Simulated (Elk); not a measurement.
## Electronic structure of magnetic NaVF3

Aim: the bands and densities of states of NaVF3 in the lowest state of several starts.

Main program and level: Elk 11.2.3 (patched build); PBE; all-electron APW+lo, Dirac cores, scalar-relativistic bands.

## Step 1: Set-up

It takes space group Pm-3m (No. 221, cubic). The conventional cell has a = 4.168 Å, b = 4.168 Å, c = 4.168 Å, α = 90.00°, β = 90.00°, γ = 90.00°. Na has 12 F at 2.95 Å nearest. Nearest to V lie 6 F at 2.08 Å. Nearest to F lie 2 V at 2.08 Å. Farther neighbours and most contacts between anions are not listed.

The cell comes from a database of computed structures and need not be the stable phase.

## Step 2: Ground-state run

Bands and densities of states are read from a converged potential, so the magnetic state comes first.

This is the lowest of the starts that converged (ferro +).

Moments are seeded by fields in the spheres (the last three columns under atoms), set against the wanted direction and reduced each loop.

File elk.in:

```
tasks
  0

xctype
  20

rgkmax
  7.0

nempty
  12

swidth
  0.003

reducebf
  0.6

epsengy
  1e-05

maxscl
  100

lmaxi
  2

gmaxvr
  16.0

spinpol
  .true.

sppath
  './'

avec
  7.87607046208 0.00000000000 0.00000000000
  0.00000000000 7.87607046208 0.00000000000
  0.00000000000 0.00000000000 7.87607046208

atoms
  3
  'Na.in'
  1
  0.0000000000 0.0000000000 0.0000000000   0.000000 0.000000 0.000000
  'V.in'
  1
  0.5000000000 0.5000000000 0.5000000000   0.000000 0.000000 -0.300000
  'F.in'
  3
  0.0000000000 0.5000000000 0.5000000000   0.000000 0.000000 0.000000
  0.5000000000 0.0000000000 0.5000000000   0.000000 0.000000 0.000000
  0.5000000000 0.5000000000 0.0000000000   0.000000 0.000000 0.000000

ngridk
  6 6 6
```

Command:

```
$ OMP_NUM_THREADS=2 elk
```

Numbers of over 12 decimals in the logs are rounded to 6 here.

What it wrote:

```text
┌─────────────────────────┐
│ Elk code version 11.2.3 │
└─────────────────────────┘

All units are atomic (Hartree, Bohr, etc.)

┌─────────────────────────────────────────────────┐
│ Ground-state run starting from atomic densities │
└─────────────────────────────────────────────────┘

Lattice vectors :
   7.876070462       0.000000000       0.000000000
   0.000000000       7.876070462       0.000000000
   0.000000000       0.000000000       7.876070462

Species : 1 (Na)
 parameters loaded from : Na.in
 name : sodium
 nuclear charge    :   -11.00000000
 electronic charge :    11.00000000
 atomic mass :    41907.78703
 muffin-tin radius :    2.200000000
 number of radial points in muffin-tin :    793
 inner part over the whole radius :   0.9883648912E-02
 number on inner part of muffin-tin    :    551
 approximate nuclear radius :   0.5574345702E-04
 number of mesh points to nuclear radius :    238
 atomic positions (lattice), magnetic fields (Cartesian) :
  1 :   0.00000000  0.00000000  0.00000000    0.00000000  0.00000000  0.00000000

Species : 2 (V)
 parameters loaded from : V.in
 name : vanadium
 nuclear charge    :   -23.00000000
 electronic charge :    23.00000000
 atomic mass :    92860.67382
 muffin-tin radius :    2.120746490
 number of radial points in muffin-tin :    993
 inner part over the whole radius :   0.9975160660E-02
 number on inner part of muffin-tin    :    697
 approximate nuclear radius :   0.6897515165E-04
 number of mesh points to nuclear radius :    329
 atomic positions (lattice), magnetic fields (Cartesian) :
  1 :   0.50000000  0.50000000  0.50000000    0.00000000  0.00000000 -0.30000000

Species : 3 (F)
 parameters loaded from : F.in
 name : fluorine
 nuclear charge    :   -9.000000000
 electronic charge :    9.000000000
 atomic mass :    34631.97045
 muffin-tin radius :    1.767288741
 number of radial points in muffin-tin :    593
 inner part over the whole radius :   0.9833043316E-02
 number on inner part of muffin-tin    :    408
 approximate nuclear radius :   0.5278478738E-04
 number of mesh points to nuclear radius :    176
 atomic positions (lattice), magnetic fields (Cartesian) :
  1 :   0.00000000  0.50000000  0.50000000    0.00000000  0.00000000  0.00000000
  2 :   0.50000000  0.00000000  0.50000000    0.00000000  0.00000000  0.00000000
  3 :   0.50000000  0.50000000  0.00000000    0.00000000  0.00000000  0.00000000

Total number of atoms per unit cell :    5
Total muffin-tin volume :    153.9194658
 ratio of muffin-tin to unit cell volume :   0.3150393255

Spin treatment :
 spin-polarised
 global magnetic field (Cartesian) :    0.000000000       0.000000000       0.000000000
 collinear magnetisation in z-direction

Number of Bravais lattice symmetries :   48
Number of crystal symmetries         :   48
Crystal has inversion symmetry
Real symmetric eigensolver will be used

k-point grid :      6     6     6
k-point offset :    0.000000000       0.000000000       0.000000000
k-point set is reduced with full crystal symmetry group
Total number of k-points :       20

Muffin-tin radius times maximum |G+k| :    7.000000000
 using average radius
Maximum |G+k| for APW functions       :    3.637265786
Maximum (1/2)|G+k|²                   :    6.614851201
Maximum |G| for potential and density :    16.00000000
Constant for pseudocharge density :    9
 order of it for each species :   16  16  16
 order of it for pair densities of each species (exact exchange by exxq0 0: 16) :   13  12   7
Radial integration step length :    1

G-vector grid sizes :     42    42    42
Number of G-vectors :    33833

Maximum angular momentum used for
 APW functions            :    8
 outer part of muffin-tin :    6
 inner part of muffin-tin :    2

Number of empty states         :     60
Total number of valence states :    164
Total number of core states    :     18

Third-order local-orbitals added for an l without core states : T
Total number of local-orbitals :     62

Exchange-correlation functional :     20     0     0
 Perdew-Burke-Ernzerhof, Phys. Rev. Lett. 77, 3865 (1996)
 gradient requirement :    1
 generalised gradient approximation (GGA)

Smearing type :    3
 Fermi-Dirac
Smearing width :   0.3000000000E-02
Effective electronic temperature (K) :    947.3250744

Mixing type :    3
 Broyden mixing, J. Phys. A: Math. Gen. 17, L317 (1984)

Kohn-Sham potential initialised from atomic data

┌──────────────────────────────┐
│ Self-consistent loop started │
└──────────────────────────────┘

┌─────────────────┐
│ Loop number : 1 │
└─────────────────┘

Energies :
 Fermi                       :     0.37780278582295E-01
 sum of occupied eigenvalues :     -799.64228798390
 electron kinetic            :      1425.6007324763
 core electron kinetic       :      1212.2745153796
 Coulomb                     :     -2745.9683228978
 Coulomb potential           :     -2094.7707682037
 nuclear-nuclear             :     -234.11150553333
 electron-nuclear            :     -2936.0398453978
 Hartree                     :      424.18302803331
 Madelung                    :     -1698.5829387959
 xc potential                :     -130.35809877721
 xc effective B-field        :    -0.163768
 external B-field            :      0.000000
 exchange                    :     -89.443133388686
 correlation                 :     -2.313335
 electron entropic           :    -0.17324418290352E-02
 total energy                :     -1412.1257914305
 (external B-field energy excluded from total)

Density of states at Fermi energy :    56.08007010
 (states/Hartree/unit cell)

Estimated indirect band gap :   0.2492675889E-02
 from k-point 20 to k-point 5
Estimated direct band gap   :   0.8764957611E-02
 at k-point 2

Charges :
 core                        :    18.00000000
 valence                     :    43.00000000
 interstitial                :    3.734296485
 muffin-tins (core leakage)
  species : 1 (Na)
   atom 1                    :    9.940903943     ( -0.9715865490E-07)
  species : 2 (V)
   atom 1                    :    20.92619568     ( -0.2121657907E-06)
  species : 3 (F)
   atom 1                    :    8.799534629     ( -0.2849956373E-06)
   atom 2                    :    8.799534629     ( -0.2849956373E-06)
   atom 3                    :    8.799534629     ( -0.2849956373E-06)
 total in muffin-tins        :    57.26570351
 total calculated charge     :    60.99969182
 total charge                :    61.00000000
 error                       :   0.3081795978E-03

Moments :
 interstitial                :   0.3741650451
 muffin-tins
  species : 1 (Na)
   atom 1                    :   0.1221565742E-02
  species : 2 (V)
   atom 1                    :    2.529204912
  species : 3 (F)
   atom 1                    :   0.3175866721E-01
   atom 2                    :   0.3175866721E-01
   atom 3                    :   0.3175866721E-01
 total in muffin-tins        :    2.625702479
 total moment                :    2.999867524

[... earlier loops left out ...]

┌──────────────────┐
│ Loop number : 17 │
└──────────────────┘

Energies :
 Fermi                       :     0.156238
 sum of occupied eigenvalues :     -791.69287058528
 electron kinetic            :      1421.2854910927
 core electron kinetic       :      1212.1399815742
 Coulomb                     :     -2741.7719778476
 Coulomb potential           :     -2095.1975689543
 nuclear-nuclear             :     -234.11150553333
 electron-nuclear            :     -2927.1343108225
 Hartree                     :      419.47383850819
 Madelung                    :     -1694.1731933705
 xc potential                :     -117.61647335923
 xc effective B-field        :    -0.164319
 external B-field            :      0.000000
 exchange                    :     -88.838295339104
 correlation                 :     -2.308222
 electron entropic           :    -0.60258149473062E-03
 total energy                :     -1411.6336070792
 (external B-field energy excluded from total)

Density of states at Fermi energy :    17.25681975
 (states/Hartree/unit cell)

Estimated indirect band gap :   0.6570760833E-02
 from k-point 20 to k-point 2
Estimated direct band gap   :   0.7638536857E-02
 at k-point 2

Charges :
 core                        :    18.00000000
 valence                     :    43.00000000
 interstitial                :    4.214272398
 muffin-tins (core leakage)
  species : 1 (Na)
   atom 1                    :    9.968964092     ( -0.9715865001E-07)
  species : 2 (V)
   atom 1                    :    20.93602594     ( -0.2121433429E-06)
  species : 3 (F)
   atom 1                    :    8.626912525     ( -0.2849697158E-06)
   atom 2                    :    8.626912525     ( -0.2849697158E-06)
   atom 3                    :    8.626912525     ( -0.2849697158E-06)
 total in muffin-tins        :    56.78572760
 total calculated charge     :    60.99968835
 total charge                :    61.00000000
 error                       :   0.3116496098E-03

Moments :
 interstitial                :   0.4138667012
 muffin-tins
  species : 1 (Na)
   atom 1                    :   0.2877731285E-02
  species : 2 (V)
   atom 1                    :    2.471912957
  species : 3 (F)
   atom 1                    :   0.2870378457E-01
   atom 2                    :   0.2870378457E-01
   atom 3                    :   0.2870378457E-01
 total in muffin-tins        :    2.560902042
 total moment                :    2.974768743

┌──────────────────────────────┐
│ Self-consistent loop stopped │
└──────────────────────────────┘

Wrote STATE.OUT
```

Run time: 1.8 min. Hardware: 2 threads of Arm Neoverse V2, shared host; peak memory 0.22 GiB.

Spin moment in the muffin-tin sphere by atom:

| atom | spin moment in the muffin-tin sphere (μB) |
| --- | --- |
| Na1 | 0.00 |
| V2 | 2.47 |
| F3 | 0.03 |
| F4 | 0.03 |
| F5 | 0.03 |

Numbers from this step:

| Item | Value |
| --- | --- |
| density of states at the Fermi level | 0.6342 states/eV/cell |
| moment between the spheres | 0.4139 μB |
| magnetization | 2.975 μB |
| final state | ferromagnetic |

## Step 3: Levels along a path and on the mesh

The potential is kept. Point names follow a standard table for this cell's lattice and can differ from other conventions. The density of states is interpolated from the levels on the mesh (so its value at the Fermi level can differ from the smeared one of the ground-state run), and the bands are solved anew along a path of special points.

elk.in: that of step 2 with these lines changed.

```diff
@@ -1,3 +1,7 @@
 tasks
-  0
+  10
+  20
+  15
+  33
+  73
 
@@ -48,3 +52,3 @@
   1
-  0.5000000000 0.5000000000 0.5000000000   0.000000 0.000000 -0.300000
+  0.5000000000 0.5000000000 0.5000000000   0.000000 0.000000 -0.000300
   'F.in'
@@ -57 +61,22 @@
   6 6 6
+
+wplot
+  300 60 1
+  -0.35000 0.25000
+
+plot1d
+  7 84
+  0.00000000 0.00000000 0.00000000
+  0.00000000 0.50000000 0.00000000
+  0.50000000 0.50000000 0.00000000
+  0.00000000 0.00000000 0.00000000
+  0.50000000 0.50000000 0.50000000
+  0.00000000 0.50000000 0.00000000
+  0.50000000 0.50000000 0.50000000
+
+plot3d
+  0 0 0
+  1 0 0
+  0 1 0
+  0 0 1
+  21 21 21
```

Command:

```
$ OMP_NUM_THREADS=2 elk
```

What it wrote:

```text
┌─────────────────────────────────┐
│ Elk code version 11.2.3 started │
└─────────────────────────────────┘

Info(readinput): the functional depends on the density's gradient
 muffin-tin radial points multiplied by    2.00000
 (not where nrmtscf is given)

┌───────────────────┐
│ Current task : 10 │
└───────────────────┘
Info(checkmt): changed muffin-tin radius of species 2 (V) from   2.4000 to   2.1207
Info(checkmt): changed muffin-tin radius of species 3 (F) from   2.0000 to   1.7673

Info(writedos):
 Total density of states written to TDOS.OUT

 Partial density of states written to PDOS_Sss_Aaaaa.OUT
 for all species and atoms

 Spin-quantisation axis :    0.000000000       0.000000000       1.000000000

 Eigenvalues of a random matrix symmetrised with the site
 symmetries in the Yₗₘ basis written to ELMIREP.OUT for all
 species and atoms. Degenerate eigenvalues correspond to
 irreducible representations of each site symmetry group

 Interstitial density of states written to IDOS.OUT

 Fermi energy is at zero in plots

 DOS units are states/Hartree/unit cell

┌───────────────────┐
│ Current task : 20 │
└───────────────────┘

Info(bandstr):
 Band structure plot written to BAND.OUT

 Fermi energy is at zero in plot

 Vertex location lines written to BANDLINES.OUT

┌───────────────────┐
│ Current task : 15 │
└───────────────────┘

Info(writelsj):
 muffin-tin L, S and J expectation values written to LSJ.OUT

┌───────────────────┐
│ Current task : 33 │
└───────────────────┘

Info(rhoplot): 3D density plot written to RHO3D.OUT

┌───────────────────┐
│ Current task : 73 │
└───────────────────┘

Info(vecplot):
 3D magnetisation density written to MAG3D.OUT

┌──────────────────┐
│ Elk code stopped │
└──────────────────┘
```

Run time: 75 s. Hardware: 2 threads; peak memory 0.33 GiB.

Electronic bands along the path, in eV, zero at the Fermi level; # counts the bands kept:

| point | up #10 | up #11 | up #12 | up #13 | down #10 | down #11 | down #12 | down #13 |
| --- | --- | --- | --- | --- | --- | --- | --- | --- |
| Γ | -1.18 | -1.17 | -1.16 | -0.51 | -0.30 | 1.74 | 1.75 | 1.75 |
| 0.45 of the way | -1.16 | -0.92 | -0.90 | 0.15 | 0.37 | 1.77 | 1.97 | 1.98 |
| X | -1.15 | -0.56 | -0.55 | 0.70 | 1.80 | 2.09 | 2.17 | 2.22 |
| 0.55 of the way | -0.80 | -0.55 | -0.31 | 0.96 | 2.12 | 2.31 | 2.34 | 2.40 |
| M | -0.54 | -0.54 | -0.12 | 1.04 | 2.36 | 2.37 | 2.42 | 2.55 |
| halfway | -0.86 | -0.85 | -0.61 | 0.77 | 1.20 | 2.04 | 2.06 | 2.25 |
| Γ | -1.18 | -1.17 | -1.16 | -0.51 | -0.30 | 1.74 | 1.75 | 1.75 |
| halfway | -0.63 | -0.59 | -0.59 | 1.63 | 1.83 | 2.25 | 2.30 | 2.30 |
| R | -0.11 | -0.11 | -0.10 | 2.71 | 2.79 | 2.80 | 2.80 | 3.63 |
| halfway | -0.59 | -0.35 | -0.32 | 1.65 | 2.32 | 2.44 | 2.56 | 2.96 |
| X | -1.15 | -0.56 | -0.55 | 0.70 | 1.80 | 2.09 | 2.17 | 2.22 |
| 0.47 of the way | -0.65 | -0.38 | -0.35 | 1.55 | 2.27 | 2.42 | 2.53 | 2.87 |
| R | -0.11 | -0.11 | -0.10 | 2.71 | 2.79 | 2.80 | 2.80 | 3.63 |

The density of states has structure finer than the step of the table below, so its rows give means over 0.5 eV, whole bins alone (the curve runs from -9.52 to 6.75 eV). Peaks (eV: height): up -7.95: 7.33, -7.02: 3.74, -6.59: 6.69, -0.54: 5.40; down -7.78: 7.87, -6.91: 3.89, -6.53: 7.24, 2.34: 7.36; Na1 p up -7.95: 0.008, 4.84: 0.0574, 5.50: 0.063, 6.31: 0.0616; Na1 p down 2.29: 0.0145, 4.57: 0.0647, 5.66: 0.0734; V2 d up -0.54: 4.33, 1.09: 1.29.

Density of states against energy, zero at the Fermi level; means over each step; 7 of 8 lines; values in states/eV/cell:

| energy (eV) | up | down | Na1 p up | Na1 p down | V2 d up | V2 d down | F3 p up |
| --- | --- | --- | --- | --- | --- | --- | --- |
| -9.0 | 0.624 | 0.130 | 1.2e-6 | 0 | 0.0131 | 9.0e-4 | 0.148 |
| -8.5 | 1.28 | 1.50 | 2.4e-4 | 1.3e-4 | 0.0521 | 0.0434 | 0.308 |
| -8.0 | 4.91 | 3.63 | 0.00457 | 0.00254 | 0.263 | 0.173 | 1.20 |
| -7.5 | 2.55 | 3.39 | 0.00397 | 0.00476 | 0.0779 | 0.0626 | 0.628 |
| -7.0 | 2.84 | 2.96 | 0.00396 | 0.00540 | 0.0599 | 0.0363 | 0.744 |
| -6.5 | 4.90 | 4.95 | 0.00256 | 0.00262 | 0.0278 | 0.0212 | 1.38 |
| -6.0 | 0.906 | 1.43 | 4.5e-5 | 1.3e-4 | 4.1e-4 | 7.0e-4 | 0.265 |
| -5.5 | 0 | 0 | 0 | 0 | 0 | 0 | 0 |
| -5.0 | 0 | 0 | 0 | 0 | 0 | 0 | 0 |
| -4.5 | 0 | 0 | 0 | 0 | 0 | 0 | 0 |
| -4.0 | 0 | 0 | 0 | 0 | 0 | 0 | 0 |
| -3.5 | 0 | 0 | 0 | 0 | 0 | 0 | 0 |
| -3.0 | 0 | 0 | 0 | 0 | 0 | 0 | 0 |
| -2.5 | 0 | 0 | 0 | 0 | 0 | 0 | 0 |
| -2.0 | 0 | 0 | 0 | 0 | 0 | 0 | 0 |
| -1.5 | 4.4e-4 | 0 | 0 | 0 | 3.6e-4 | 0 | 0 |
| -1.0 | 1.60 | 0 | 1.9e-4 | 0 | 1.29 | 0 | 0.0168 |
| -0.5 | 3.91 | 2.2e-4 | 7.9e-4 | 0 | 3.13 | 0 | 0.0946 |
| 0.0 | 0.579 | 0.0388 | 4.3e-4 | 1.6e-4 | 0.406 | 1.0e-4 | 0.0170 |
| 0.5 | 0.293 | 0.120 | 0.00110 | 9.3e-4 | 0.138 | 8.5e-4 | 0.00296 |
| 1.0 | 1.49 | 0.190 | 0.00394 | 0.00214 | 1.07 | 0.00469 | 0.0171 |
| 1.5 | 1.23 | 0.383 | 0.00555 | 0.00398 | 0.779 | 0.0816 | 0.0294 |
| 2.0 | 1.26 | 3.12 | 0.00559 | 0.00679 | 0.684 | 2.15 | 0.0497 |
| 2.5 | 1.06 | 5.17 | 0.00532 | 0.0124 | 0.509 | 3.67 | 0.0512 |
| 3.0 | 0.367 | 1.54 | 0.00341 | 0.0120 | 0.0200 | 0.940 | 0.0149 |
| 3.5 | 0.317 | 1.21 | 0.00720 | 0.00841 | 0.0238 | 0.712 | 0.0104 |
| 4.0 | 0.455 | 0.360 | 0.0303 | 0.00726 | 0.0439 | 0.182 | 0.0190 |
| 4.5 | 0.729 | 0.765 | 0.0522 | 0.0512 | 0.0336 | 0.148 | 0.0290 |
| 5.0 | 0.697 | 0.799 | 0.0497 | 0.0608 | 0.0184 | 0.0667 | 0.0247 |
| 5.5 | 0.720 | 0.715 | 0.0513 | 0.0563 | 0.0152 | 0.0376 | 0.0225 |
| 6.0 | 0.519 | 0.568 | 0.0379 | 0.0444 | 0.0120 | 0.0299 | 0.0174 |

## Step 4: Outcome

```yaml
state: ferromagnetic
largest_moment: 2.47 μB
```

In words: Right at the Fermi level (the table gives means over its steps) the density of states is 0.074 states/eV a cell for spin up and 0.038 for spin down. Within the window shown, the centres of the V2 d states of the two spins lie 2.3 eV apart, a rough measure of the splitting of the spins. The state is the lowest of the starts that converged; no opposed start was among them. These are Kohn–Sham levels without spin–orbit coupling. With a GGA and lmaxo under 10 this build's totals carry angular errors that reach some ten meV an atom in oxides, so smaller differences are in doubt.

[Logs and program files are shortened in this print: banners, set-up blocks, solver, clock and traceback lines can be left out without a mark of their own.]

[Logs are printed without paths, hosts, clocks, repeated set-up lines and the standing remarks that a program may print on its own settings, such as how far it seeks lower states.]

[Hosts, paths, dates, database ids (printed as entryN), source tags and the programs' standing remarks are cut or masked in the printed files.]

[Where a cell is said to come from a database of computed structures, the database is the Materials Project.]
